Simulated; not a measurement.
**Preparing KAsF6 (R-3) as a host crystal**

Aim: the runs on the perfect crystal KAsF6 (R-3) that a defect calculation needs first.

Method: plane-wave PAW DFT, PBEsol; relaxation of the defect-free supercell from random displacements, a test of the host's stability.

## (1) Set-up

The cell holds 64 atoms: 8 K, 8 As and 48 F. Its edges and angles: a = 9.871 Å, b = 9.871 Å, c = 9.871 Å, α = 98.2°, β = 98.2°, γ = 98.2°.

## (2) Defect free supercell relaxed from displaced atoms

The input displaces the atoms at random before the relaxation, so that it can leave a symmetric saddle if there is one.

Input file pristine.rattled/input.yaml:

```yaml
crystal:
  lattice:
    - [7.4595464344, 4.3067711419, 4.8216464672]
    - [-7.4595464344, 4.3067711419, 4.8216464672]
    - [0.0, -8.6135422839, 4.8216464672]
  atoms:
    - { symbol: K, position: [0.25, 0.25, 0.25] }
    - { symbol: As, position: [0.0, 0.0, 0.0] }
    - { symbol: F, position: [0.1387941426, 0.4622065756, 0.1119757368] }
    - { symbol: F, position: [0.1119757368, 0.1387941426, 0.4622065756] }
    - { symbol: F, position: [0.0377934244, 0.3880242632, 0.3612058574] }
    - { symbol: F, position: [0.3880242632, 0.3612058574, 0.0377934244] }
    - { symbol: F, position: [0.3612058574, 0.0377934244, 0.3880242632] }
    - { symbol: F, position: [0.4622065756, 0.1119757368, 0.1387941426] }
    - { symbol: K, position: [0.25, 0.25, 0.75] }
    - { symbol: As, position: [0.0, 0.0, 0.5] }
    - { symbol: F, position: [0.1387941426, 0.4622065756, 0.6119757368] }
    - { symbol: F, position: [0.1119757368, 0.1387941426, 0.9622065756] }
    - { symbol: F, position: [0.0377934244, 0.3880242632, 0.8612058574] }
    - { symbol: F, position: [0.3880242632, 0.3612058574, 0.5377934244] }
    - { symbol: F, position: [0.3612058574, 0.0377934244, 0.8880242632] }
    - { symbol: F, position: [0.4622065756, 0.1119757368, 0.6387941426] }
    - { symbol: K, position: [0.25, 0.75, 0.25] }
    - { symbol: As, position: [0.0, 0.5, 0.0] }
    - { symbol: F, position: [0.1387941426, 0.9622065756, 0.1119757368] }
    - { symbol: F, position: [0.1119757368, 0.6387941426, 0.4622065756] }
    - { symbol: F, position: [0.0377934244, 0.8880242632, 0.3612058574] }
    - { symbol: F, position: [0.3880242632, 0.8612058574, 0.0377934244] }
    - { symbol: F, position: [0.3612058574, 0.5377934244, 0.3880242632] }
    - { symbol: F, position: [0.4622065756, 0.6119757368, 0.1387941426] }
    - { symbol: K, position: [0.25, 0.75, 0.75] }
    - { symbol: As, position: [0.0, 0.5, 0.5] }
    - { symbol: F, position: [0.1387941426, 0.9622065756, 0.6119757368] }
    - { symbol: F, position: [0.1119757368, 0.6387941426, 0.9622065756] }
    - { symbol: F, position: [0.0377934244, 0.8880242632, 0.8612058574] }
    - { symbol: F, position: [0.3880242632, 0.8612058574, 0.5377934244] }
    - { symbol: F, position: [0.3612058574, 0.5377934244, 0.8880242632] }
    - { symbol: F, position: [0.4622065756, 0.6119757368, 0.6387941426] }
    - { symbol: K, position: [0.75, 0.25, 0.25] }
    - { symbol: As, position: [0.5, 0.0, 0.0] }
    - { symbol: F, position: [0.6387941426, 0.4622065756, 0.1119757368] }
    - { symbol: F, position: [0.6119757368, 0.1387941426, 0.4622065756] }
    - { symbol: F, position: [0.5377934244, 0.3880242632, 0.3612058574] }
    - { symbol: F, position: [0.8880242632, 0.3612058574, 0.0377934244] }
    - { symbol: F, position: [0.8612058574, 0.0377934244, 0.3880242632] }
    - { symbol: F, position: [0.9622065756, 0.1119757368, 0.1387941426] }
    - { symbol: K, position: [0.75, 0.25, 0.75] }
    - { symbol: As, position: [0.5, 0.0, 0.5] }
    - { symbol: F, position: [0.6387941426, 0.4622065756, 0.6119757368] }
    - { symbol: F, position: [0.6119757368, 0.1387941426, 0.9622065756] }
    - { symbol: F, position: [0.5377934244, 0.3880242632, 0.8612058574] }
    - { symbol: F, position: [0.8880242632, 0.3612058574, 0.5377934244] }
    - { symbol: F, position: [0.8612058574, 0.0377934244, 0.8880242632] }
    - { symbol: F, position: [0.9622065756, 0.1119757368, 0.6387941426] }
    - { symbol: K, position: [0.75, 0.75, 0.25] }
    - { symbol: As, position: [0.5, 0.5, 0.0] }
    - { symbol: F, position: [0.6387941426, 0.9622065756, 0.1119757368] }
    - { symbol: F, position: [0.6119757368, 0.6387941426, 0.4622065756] }
    - { symbol: F, position: [0.5377934244, 0.8880242632, 0.3612058574] }
    - { symbol: F, position: [0.8880242632, 0.8612058574, 0.0377934244] }
    - { symbol: F, position: [0.8612058574, 0.5377934244, 0.3880242632] }
    - { symbol: F, position: [0.9622065756, 0.6119757368, 0.1387941426] }
    - { symbol: K, position: [0.75, 0.75, 0.75] }
    - { symbol: As, position: [0.5, 0.5, 0.5] }
    - { symbol: F, position: [0.6387941426, 0.9622065756, 0.6119757368] }
    - { symbol: F, position: [0.6119757368, 0.6387941426, 0.9622065756] }
    - { symbol: F, position: [0.5377934244, 0.8880242632, 0.8612058574] }
    - { symbol: F, position: [0.8880242632, 0.8612058574, 0.5377934244] }
    - { symbol: F, position: [0.8612058574, 0.5377934244, 0.8880242632] }
    - { symbol: F, position: [0.9622065756, 0.6119757368, 0.6387941426] }
basis:
  ecutwfc: 420
  xc_grid: 2
hamiltonian:
  xc: pbesol
kpoints:
  mp_grid: { grid: [1, 1, 1], shift: [0.25, 0.25, 0.25] }
scf:
  occupations: { method: fermi_dirac, width: 0.01 }
  max_iter: 80
output:
  forces: true
relax:
  f_tol: 0.01
  max_steps: 120
  random_displacement: { amplitude: 0.08, seed: 8896 }
checkpoint:
  write: "../pristine.rattled.run"
  compress: false
  write_wavefunctions: false
  write_every: 100000
```

Run with:

```console
> dft run input.yaml --threads 4 --pin off --max-ram 7536MiB --backend cpu --events-out ev --progress --plain --runs-dir out
```

Numbers of over 12 decimals in the logs are rounded to 6 here.

The program printed:

```text
[... repeated set-up lines and file paths are left out, and long positions are rounded to six places ...]
Engine: dft, aarch64-unknown-linux-gnu
Pseudopotentials: kind: paw
Pseudopotential: K, paw, valence charge 9, recommended cutoff 420 eV (normal), K.paw
Pseudopotential: As, paw, valence charge 15, recommended cutoff 420 eV (normal), As.paw
Pseudopotential: F, paw, valence charge 7, recommended cutoff 420 eV (normal), F.paw
Functional definition: PBEsol
  exchange = pbesol_x
  correlation = pbesol_c
Crystal: 64 atoms, lattice volume = 929.417 Å³
Basis set: ecut = 420 eV, 18215 PW (Γ), exchange–correlation on 144×144×144 points (8 copies of the dense FFT grid, shifted against one another)
Bands: 328, of which v1, the nominal top of the filled ones, is band 264 counted from 1 (263 counted from 0)
Symmetry: 1 space group operations
k-points: 1
Non-local potential: K, projectors of the file, l = 0: 3, l = 1: 2, l = 2: 2
Non-local potential: As, projectors of the file, l = 0: 2, l = 1: 2, l = 2: 3, l = 3: 1
Non-local potential: F, projectors of the file, l = 0: 2, l = 1: 2, l = 2: 1
PAW form: soft (Blöchl's): semilocal exchange-correlation on the pseudo side does not see the compensation charge
PAW frozen core: K, regenerated for the run's functional, and the local potential with it (the file was generated under x = pbe(κ = 0.804, μ = 0.219515), c = pbe(β = 0.066725))
PAW frozen core: As, regenerated for the run's functional, and the local potential with it (the file was generated under x = pbe(κ = 0.804, μ = 0.219515), c = pbe(β = 0.066725))
PAW frozen core: F, regenerated for the run's functional, and the local potential with it (the file was generated under x = pbe(κ = 0.804, μ = 0.219515), c = pbe(β = 0.066725))
PAW one-centre angular grid: K, 110 points (default); XC on 64 Gauss nodes
PAW one-centre angular grid: As, 590 points (default); XC on 64 Gauss nodes
PAW one-centre angular grid: F, 110 points (default); XC on 64 Gauss nodes
Initial density: superposition of atomic densities (neutral atoms: chi_scale 0, normalization atom), corrected by the library's trained network
Initial wavefunctions: pseudopotential atomic-orbital guess
Functional: x = pbesol(κ = 0.804, μ = 0.123457), c = pbesol(β = 0.046)
SCF iter   1: F=—  HF=-89074.394229 eV  |F-HF|=—  |Δ(HF+E_count)|=         —  Δρ=1.19e-2  dr2=8.02e-1  ethr=1.77e-3  ⟨swp⟩=5.0  Hψ=1296  notcnv=0  defer=52
preconditioner: auto → Resta (q_TF=auto, 2.483 Å⁻¹)  ε∞=2.9  [insulator: Δε(μ)=4.869 eV  Ē_g=18.570 eV  σ=0.010 eV  W_gap=1.00  n_scr=230 (ndim 8)  ℏωp=25.8 eV  f_vac=0.212  D(μ)=0.00/eV (n_scr^D=0)  ε∞_Penn≈2.9]
SCF iter   2: F=—  HF=-89074.147949 eV  |F-HF|=—  |Δ(HF+E_count)|=   2.46e-1  Δρ=1.60e-3  dr2=8.31e-3  ethr=1.52e-4  ⟨swp⟩=2.0  Hψ=570  notcnv=0  defer=56
SCF iter   3: F=—  HF=-89074.147541 eV  |F-HF|=—  |Δ(HF+E_count)|=   4.07e-4  Δρ=6.63e-4  dr2=2.30e-3  ethr=1.57e-6  ⟨swp⟩=2.0  Hψ=544  notcnv=0  defer=56
SCF iter   4: F=—  HF=-89074.149381 eV  |F-HF|=—  |Δ(HF+E_count)|=   1.84e-3  Δρ=2.71e-4  dr2=4.29e-4  ethr=4.36e-7  ⟨swp⟩=2.0  Hψ=394  notcnv=0  defer=56
SCF iter   5: F=—  HF=-89074.149537 eV  |F-HF|=—  |Δ(HF+E_count)|=   1.56e-4  Δρ=8.40e-5  dr2=5.20e-5  ethr=8.12e-8  ⟨swp⟩=2.0  Hψ=536  notcnv=0  defer=56
SCF iter   6: F=—  HF=-89074.149545 eV  |F-HF|=—  |Δ(HF+E_count)|=   8.14e-6  Δρ=2.77e-5  dr2=7.36e-6  ethr=9.85e-9  ⟨swp⟩=2.0  Hψ=479  notcnv=0  defer=56
SCF iter   7: F=-89074.149551 eV  HF=-89074.149551 eV  |F-HF|=9.32e-8  |Δ(HF+E_count)|=   5.89e-6  Δρ=1.18e-5  dr2=1.08e-6  ethr=4.73e-10  ⟨swp⟩=4.0  Hψ=879  notcnv=0
SCF 1 converged in 7 iterations: F = -89074.149551 eV  dr2 = 1.08e-6
  greatest PAW one-centre occupation: 1.000 electrons in one spin orbital (limit 2), on the As atom at site 1 (counted from 0), in its partial waves of l = 2
relax step   1: F+E_penalty+E_count = -89074.14955061 eV  Δ(F+E_penalty+E_count) = +0.000e0 eV  max|allowed force component| = 4.768e0 eV/Å  Δτ_max = 0.0000 Å  (7 SCF iters, dr2 threshold 2.50e-6 eV, accepted)
[... the SCF cycles and remarks between the steps are left out from here to the last step ...]
relax step   2: F+E_penalty+E_count = -89075.95386363 eV  Δ(F+E_penalty+E_count) = -1.804e0 eV  max|allowed force component| = 2.804e0 eV/Å  Δτ_max = 0.1898 Å  (7 SCF iters, dr2 threshold 1.00e-4 eV, accepted)
relax step   3: F+E_penalty+E_count = -89076.75858101 eV  Δ(F+E_penalty+E_count) = -8.047e-1 eV  max|allowed force component| = 5.123e-2 eV/Å  Δτ_max = 0.1195 Å  (7 SCF iters, dr2 threshold 1.00e-4 eV, accepted)
relax step   4: F+E_penalty+E_count = -89076.75858478 eV  Δ(F+E_penalty+E_count) = -3.764e-6 eV  max|allowed force component| = 5.042e-2 eV/Å  Δτ_max = 0.0000 Å  (4 SCF iters, accepted)
relax step   5: F+E_penalty+E_count = -89076.76693611 eV  Δ(F+E_penalty+E_count) = -8.351e-3 eV  max|allowed force component| = 4.182e-3 eV/Å  Δτ_max = 0.0463 Å  (8 SCF iters, dr2 threshold 1.59e-7 eV, accepted)
relax step   6: F+E_penalty+E_count = -89076.76693612 eV  Δ(F+E_penalty+E_count) = -9.270e-9 eV  max|allowed force component| = 4.160e-3 eV/Å  Δτ_max = 0.0000 Å  (3 SCF iters, accepted)
relax step   7: F+E_penalty+E_count = -89076.76764920 eV  Δ(F+E_penalty+E_count) = -7.131e-4 eV  max|allowed force component| = 1.136e-2 eV/Å  Δτ_max = 0.0205 Å  (7 SCF iters, accepted)
relax step   8: F+E_penalty+E_count = -89076.76769943 eV  Δ(F+E_penalty+E_count) = -5.023e-5 eV  max|allowed force component| = 1.029e-2 eV/Å  Δτ_max = 0.0065 Å  (7 SCF iters, dr2 threshold 1.28e-7 eV, accepted)
SCF iter   1: F=—  HF=-89076.768024 eV  |F-HF|=—  |Δ(HF+E_count)|=         —  Δρ=5.38e-4  dr2=9.87e-4  ethr=1.56e-6  ⟨swp⟩=2.0  Hψ=592  notcnv=0  defer=56
SCF iter   2: F=—  HF=-89076.767783 eV  |F-HF|=—  |Δ(HF+E_count)|=   2.42e-4  Δρ=2.51e-4  dr2=1.77e-4  ethr=1.87e-7  ⟨swp⟩=2.0  Hψ=402  notcnv=0  defer=56
SCF iter   3: F=—  HF=-89076.767764 eV  |F-HF|=—  |Δ(HF+E_count)|=   1.81e-5  Δρ=5.02e-5  dr2=1.26e-5  ethr=3.36e-8  ⟨swp⟩=2.0  Hψ=419  notcnv=0  defer=56
SCF iter   4: F=—  HF=-89076.767810 eV  |F-HF|=—  |Δ(HF+E_count)|=   4.53e-5  Δρ=2.09e-5  dr2=2.79e-6  ethr=2.38e-9  ⟨swp⟩=2.0  Hψ=485  notcnv=0  defer=56
SCF iter   5: F=—  HF=-89076.767809 eV  |F-HF|=—  |Δ(HF+E_count)|=   2.66e-7  Δρ=4.57e-6  dr2=2.42e-7  ethr=5.28e-10  ⟨swp⟩=2.0  Hψ=416  notcnv=0  defer=56
SCF iter   6: F=-89076.767809 eV  HF=-89076.767810 eV  |F-HF|=5.66e-8  |Δ(HF+E_count)|=   5.50e-8  Δρ=3.69e-6  dr2=8.61e-8  ethr=1.89e-11  ⟨swp⟩=4.0  Hψ=930  notcnv=0
SCF 9 converged in 6 iterations: F = -89076.767809 eV  dr2 = 8.61e-8
relax step   9: F+E_penalty+E_count = -89076.76780949 eV  Δ(F+E_penalty+E_count) = -1.101e-4 eV  max|allowed force component| = 3.774e-4 eV/Å  Δτ_max = 0.0035 Å  (6 SCF iters, accepted)
SCF converged after 6 iterations
Free energy (F): -89076.767809 eV
Harris-Foulkes:  -89076.767810 eV  (|F-HF|=5.66e-8)
Internal energy: -89076.767809 eV  (E = F + TS)
E sigma→0 (E₀):  -89076.767809 eV
Fermi energy:    3.334710 eV
--- Per-component energies (eV) ---
  E_band       = -5995.904066
  E_kinetic    = 12746.235096
  E_local      = -59179.936724  (includes V_loc(G=0)·N_el)
  E_nonlocal   = -1628.778773
  E_hartree    = 25257.391453
  E_xc         = -5441.749877
  E_vxc        = -6775.456075  (∫ρ·V_xc dr)
  E_paw        = -29811.542797  (= ΣΔE_a)
  E_vpaw       = -1672.851176  (= ΣTr[D̂ρ^β])
  E_aug_tail   = 0.097588  (compensation charges beyond the density's cutoff)
  E_ewald      = -31029.115532
  E_core_change = 10.631757  (= ΣΔE_core)
  E_smearing   = -0.000000  (= −TS)
  E_closure    = -0.000000  (closes the sum)
  Σ components = -89076.767809   (vs F -89076.767809, Δ=0.00e0)
--- Forces (eV/Å), atoms counted from 1 ---
  atom   1  K      0.00002052     0.00002909     0.00002618
  atom   2  As     0.00027702    -0.00005789     0.00008724
  atom   3  F      0.00018082    -0.00020871    -0.00003343
  atom   4  F     -0.00010813    -0.00006884    -0.00000614
  atom   5  F     -0.00008675    -0.00004648     0.00003840
  atom   6  F      0.00008482     0.00003794    -0.00010345
  atom   7  F     -0.00005231    -0.00005724     0.00010803
  atom   8  F      0.00011295     0.00000225    -0.00012234
  atom   9  K      0.00023790    -0.00006240     0.00036472
  atom  10  As    -0.00000638    -0.00010185     0.00004426
  atom  11  F     -0.00003083     0.00005666     0.00002876
  atom  12  F      0.00013193    -0.00012586    -0.00005175
  atom  13  F     -0.00007306    -0.00005757     0.00001580
  atom  14  F     -0.00014208     0.00004695    -0.00004122
  atom  15  F      0.00010790    -0.00000598    -0.00011884
  atom  16  F     -0.00010129    -0.00004344     0.00003036
  atom  17  K     -0.00003611     0.00027912     0.00012805
  atom  18  As     0.00027236     0.00009155    -0.00004924
  atom  19  F      0.00015229    -0.00015251     0.00004228
  atom  20  F     -0.00021428    -0.00009394     0.00000436
  atom  21  F      0.00001355    -0.00009762     0.00008315
  atom  22  F      0.00020211     0.00000599    -0.00012200
  atom  23  F     -0.00027488    -0.00003392    -0.00000608
  atom  24  F      0.00001684    -0.00006676    -0.00002399
  atom  25  K      0.00013006    -0.00000813     0.00024994
  atom  26  As    -0.00022772    -0.00007751     0.00016363
  atom  27  F      0.00009242     0.00003450     0.00013954
  atom  28  F      0.00006718    -0.00008655     0.00001722
  atom  29  F      0.00016145    -0.00009024     0.00010369
  atom  30  F     -0.00004364     0.00008654    -0.00008111
  atom  31  F     -0.00000795    -0.00004854     0.00000890
  atom  32  F     -0.00021145    -0.00000143    -0.00001333
  atom  33  K     -0.00018103    -0.00006563    -0.00025387
  atom  34  As     0.00009965     0.00013372     0.00006040
  atom  35  F     -0.00003298     0.00014066    -0.00009666
  atom  36  F     -0.00005775     0.00004461    -0.00003800
  atom  37  F     -0.00015913     0.00010871     0.00000067
  atom  38  F      0.00023304    -0.00005715     0.00004239
  atom  39  F     -0.00003968    -0.00001751     0.00007506
  atom  40  F      0.00025915    -0.00009511    -0.00005157
  atom  41  K     -0.00017604    -0.00014147    -0.00014632
  atom  42  As    -0.00013291     0.00012346    -0.00007510
  atom  43  F     -0.00022967     0.00017330    -0.00000855
  atom  44  F     -0.00000946     0.00005660    -0.00005757
  atom  45  F     -0.00005680     0.00023209    -0.00000629
  atom  46  F     -0.00009769     0.00000254     0.00011677
  atom  47  F      0.00015459    -0.00016719     0.00002995
  atom  48  F      0.00003558     0.00000272     0.00005574
  atom  49  K      0.00014527    -0.00007604    -0.00036552
  atom  50  As    -0.00011462    -0.00002112    -0.00011401
  atom  51  F      0.00014936     0.00010724    -0.00006650
  atom  52  F     -0.00018732     0.00013690    -0.00008453
  atom  53  F     -0.00007729     0.00019682    -0.00008004
  atom  54  F      0.00037737    -0.00004484     0.00001996
  atom  55  F     -0.00003628    -0.00001264     0.00007202
  atom  56  F      0.00018396    -0.00008308    -0.00004974
  atom  57  K     -0.00018448    -0.00025393    -0.00004450
  atom  58  As    -0.00020261     0.00003901    -0.00000881
  atom  59  F     -0.00011790     0.00022127    -0.00011822
  atom  60  F     -0.00012058     0.00010312     0.00003922
  atom  61  F      0.00007609     0.00024294     0.00005116
  atom  62  F     -0.00000923     0.00002204     0.00016507
  atom  63  F     -0.00008195    -0.00013155    -0.00004919
  atom  64  F     -0.00005314    -0.00001360     0.00004169
  max |Σ_I F_I| component: 3.33e-5 eV/Å
--- Relaxed structure (9 steps of the walk, 9 accepted, 0 SCFs on fresh bases) ---
  F+E_penalty+E_count = -89076.76780949 eV   max|allowed force component| = 3.774e-4 eV/Å
  atoms:
    - { symbol: K, position: [0.250144, 0.251000, 0.249623] }
    - { symbol: As, position: [4.020011286541016e-6, 0.001193, -0.000453] }
    - { symbol: F, position: [0.138909, 0.463441, 0.111502] }
    - { symbol: F, position: [0.112123, 0.139779, 0.461794] }
    - { symbol: F, position: [0.038036, 0.389009, 0.360717] }
    - { symbol: F, position: [0.388126, 0.362242, 0.037500] }
    - { symbol: F, position: [0.361361, 0.038596, 0.387776] }
    - { symbol: F, position: [0.462259, 0.113027, 0.138563] }
    - { symbol: K, position: [0.250104, 0.251007, 0.749609] }
    - { symbol: As, position: [0.000162, 0.000959, 0.499554] }
    - { symbol: F, position: [0.139060, 0.463174, 0.611490] }
    - { symbol: F, position: [0.111963, 0.140005, 0.961770] }
    - { symbol: F, position: [0.037878, 0.389229, 0.860732] }
    - { symbol: F, position: [0.388292, 0.362013, 0.537452] }
    - { symbol: F, position: [0.361201, 0.038841, 0.887800] }
    - { symbol: F, position: [0.462379, 0.112811, 0.638551] }
    - { symbol: K, position: [0.250127, 0.750988, 0.249665] }
    - { symbol: As, position: [8.995135225012274e-5, 0.501189, -0.000464] }
    - { symbol: F, position: [0.138813, 0.963401, 0.111490] }
    - { symbol: F, position: [0.112201, 0.639771, 0.461766] }
    - { symbol: F, position: [0.037937, 0.889022, 0.360724] }
    - { symbol: F, position: [0.388041, 0.862260, 0.037551] }
    - { symbol: F, position: [0.361457, 0.538619, 0.387731] }
    - { symbol: F, position: [0.462339, 0.613015, 0.138496] }
    - { symbol: K, position: [0.250115, 0.751006, 0.749639] }
    - { symbol: As, position: [0.000245, 0.500950, 0.499535] }
    - { symbol: F, position: [0.138970, 0.963161, 0.611498] }
    - { symbol: F, position: [0.112031, 0.640008, 0.961745] }
    - { symbol: F, position: [0.037756, 0.889238, 0.860718] }
    - { symbol: F, position: [0.388236, 0.862034, 0.537544] }
    - { symbol: F, position: [0.361278, 0.538807, 0.887735] }
    - { symbol: F, position: [0.462471, 0.612777, 0.638513] }
    - { symbol: K, position: [0.750158, 0.251009, 0.249627] }
    - { symbol: As, position: [0.500011, 0.001049, -0.000251] }
    - { symbol: F, position: [0.638905, 0.463255, 0.111651] }
    - { symbol: F, position: [0.612127, 0.139666, 0.461971] }
    - { symbol: F, position: [0.538046, 0.388889, 0.360884] }
    - { symbol: F, position: [0.888139, 0.362379, 0.037320] }
    - { symbol: F, position: [0.861351, 0.038750, 0.387605] }
    - { symbol: F, position: [0.962243, 0.113151, 0.138371] }
    - { symbol: K, position: [0.750148, 0.251019, 0.749635] }
    - { symbol: As, position: [0.500177, 0.000854, 0.499754] }
    - { symbol: F, position: [0.639059, 0.463038, 0.611657] }
    - { symbol: F, position: [0.611983, 0.139840, 0.961959] }
    - { symbol: F, position: [0.537845, 0.389039, 0.860890] }
    - { symbol: F, position: [0.888296, 0.362125, 0.537299] }
    - { symbol: F, position: [0.861192, 0.038996, 0.887606] }
    - { symbol: F, position: [0.962384, 0.112898, 0.638378] }
    - { symbol: K, position: [0.750125, 0.751032, 0.249619] }
    - { symbol: As, position: [0.500092, 0.501028, -0.000310] }
    - { symbol: F, position: [0.638819, 0.963265, 0.111708] }
    - { symbol: F, position: [0.612228, 0.639651, 0.461949] }
    - { symbol: F, position: [0.537974, 0.888886, 0.360962] }
    - { symbol: F, position: [0.888031, 0.862391, 0.037318] }
    - { symbol: F, position: [0.861433, 0.538723, 0.387576] }
    - { symbol: F, position: [0.962302, 0.613155, 0.138337] }
    - { symbol: K, position: [0.750144, 0.751013, 0.749604] }
    - { symbol: As, position: [0.500255, 0.500834, 0.499698] }
    - { symbol: F, position: [0.638994, 0.963099, 0.611729] }
    - { symbol: F, position: [0.612057, 0.639819, 0.961888] }
    - { symbol: F, position: [0.537758, 0.889063, 0.860944] }
    - { symbol: F, position: [0.888201, 0.862133, 0.537305] }
    - { symbol: F, position: [0.861274, 0.538949, 0.887570] }
    - { symbol: F, position: [0.962461, 0.612899, 0.638348] }
```

The job ended after 4.2 min (4 threads of Arm Neoverse N1, shared host; peak memory 1.8 GiB; 13 min of CPU time).

The steps of the relaxation:

```csv
step,energy less that of the first step (eV),largest force component (eV/Å)
1,0.0000,4.7684
2,-1.8043,2.8039
3,-2.6090,0.0512
4,-2.6090,0.0504
5,-2.6174,0.0042
6,-2.6174,0.0042
7,-2.6181,0.0114
8,-2.6181,0.0103
9,-2.6183,0.0004
```

The relaxation ends 41 meV an atom lower than the displaced start, with a largest force component of 3.8e-4 eV/Å.

## (3) Outcome

```json
{
 "symmetric supercell less the displaced and relaxed one": "0.000 eV"
}
```

**Reading.** The energy fell by 2.618 eV from the randomly displaced start; the atoms end within 0.005 Å of the sites as typed, once the mean shift is taken out. The displaced cell ends within 0.01 eV of the symmetric one, so no lower structure shows in this supercell. All at zero temperature.

[Logs are printed without paths, hosts, clocks, repeated set-up lines and the standing remarks that a program may print on its own settings, such as how far it seeks lower states.]

[Hosts, paths, dates, database ids (printed as entryN), source tags and the programs' standing remarks are cut or masked in the printed files.]

[Runs of the host that timed out are not shown.]

[For some hosts the program warned that the k-mesh of the response run may be too coarse for force constants and the static dielectric constant; such warnings are not always shown.]
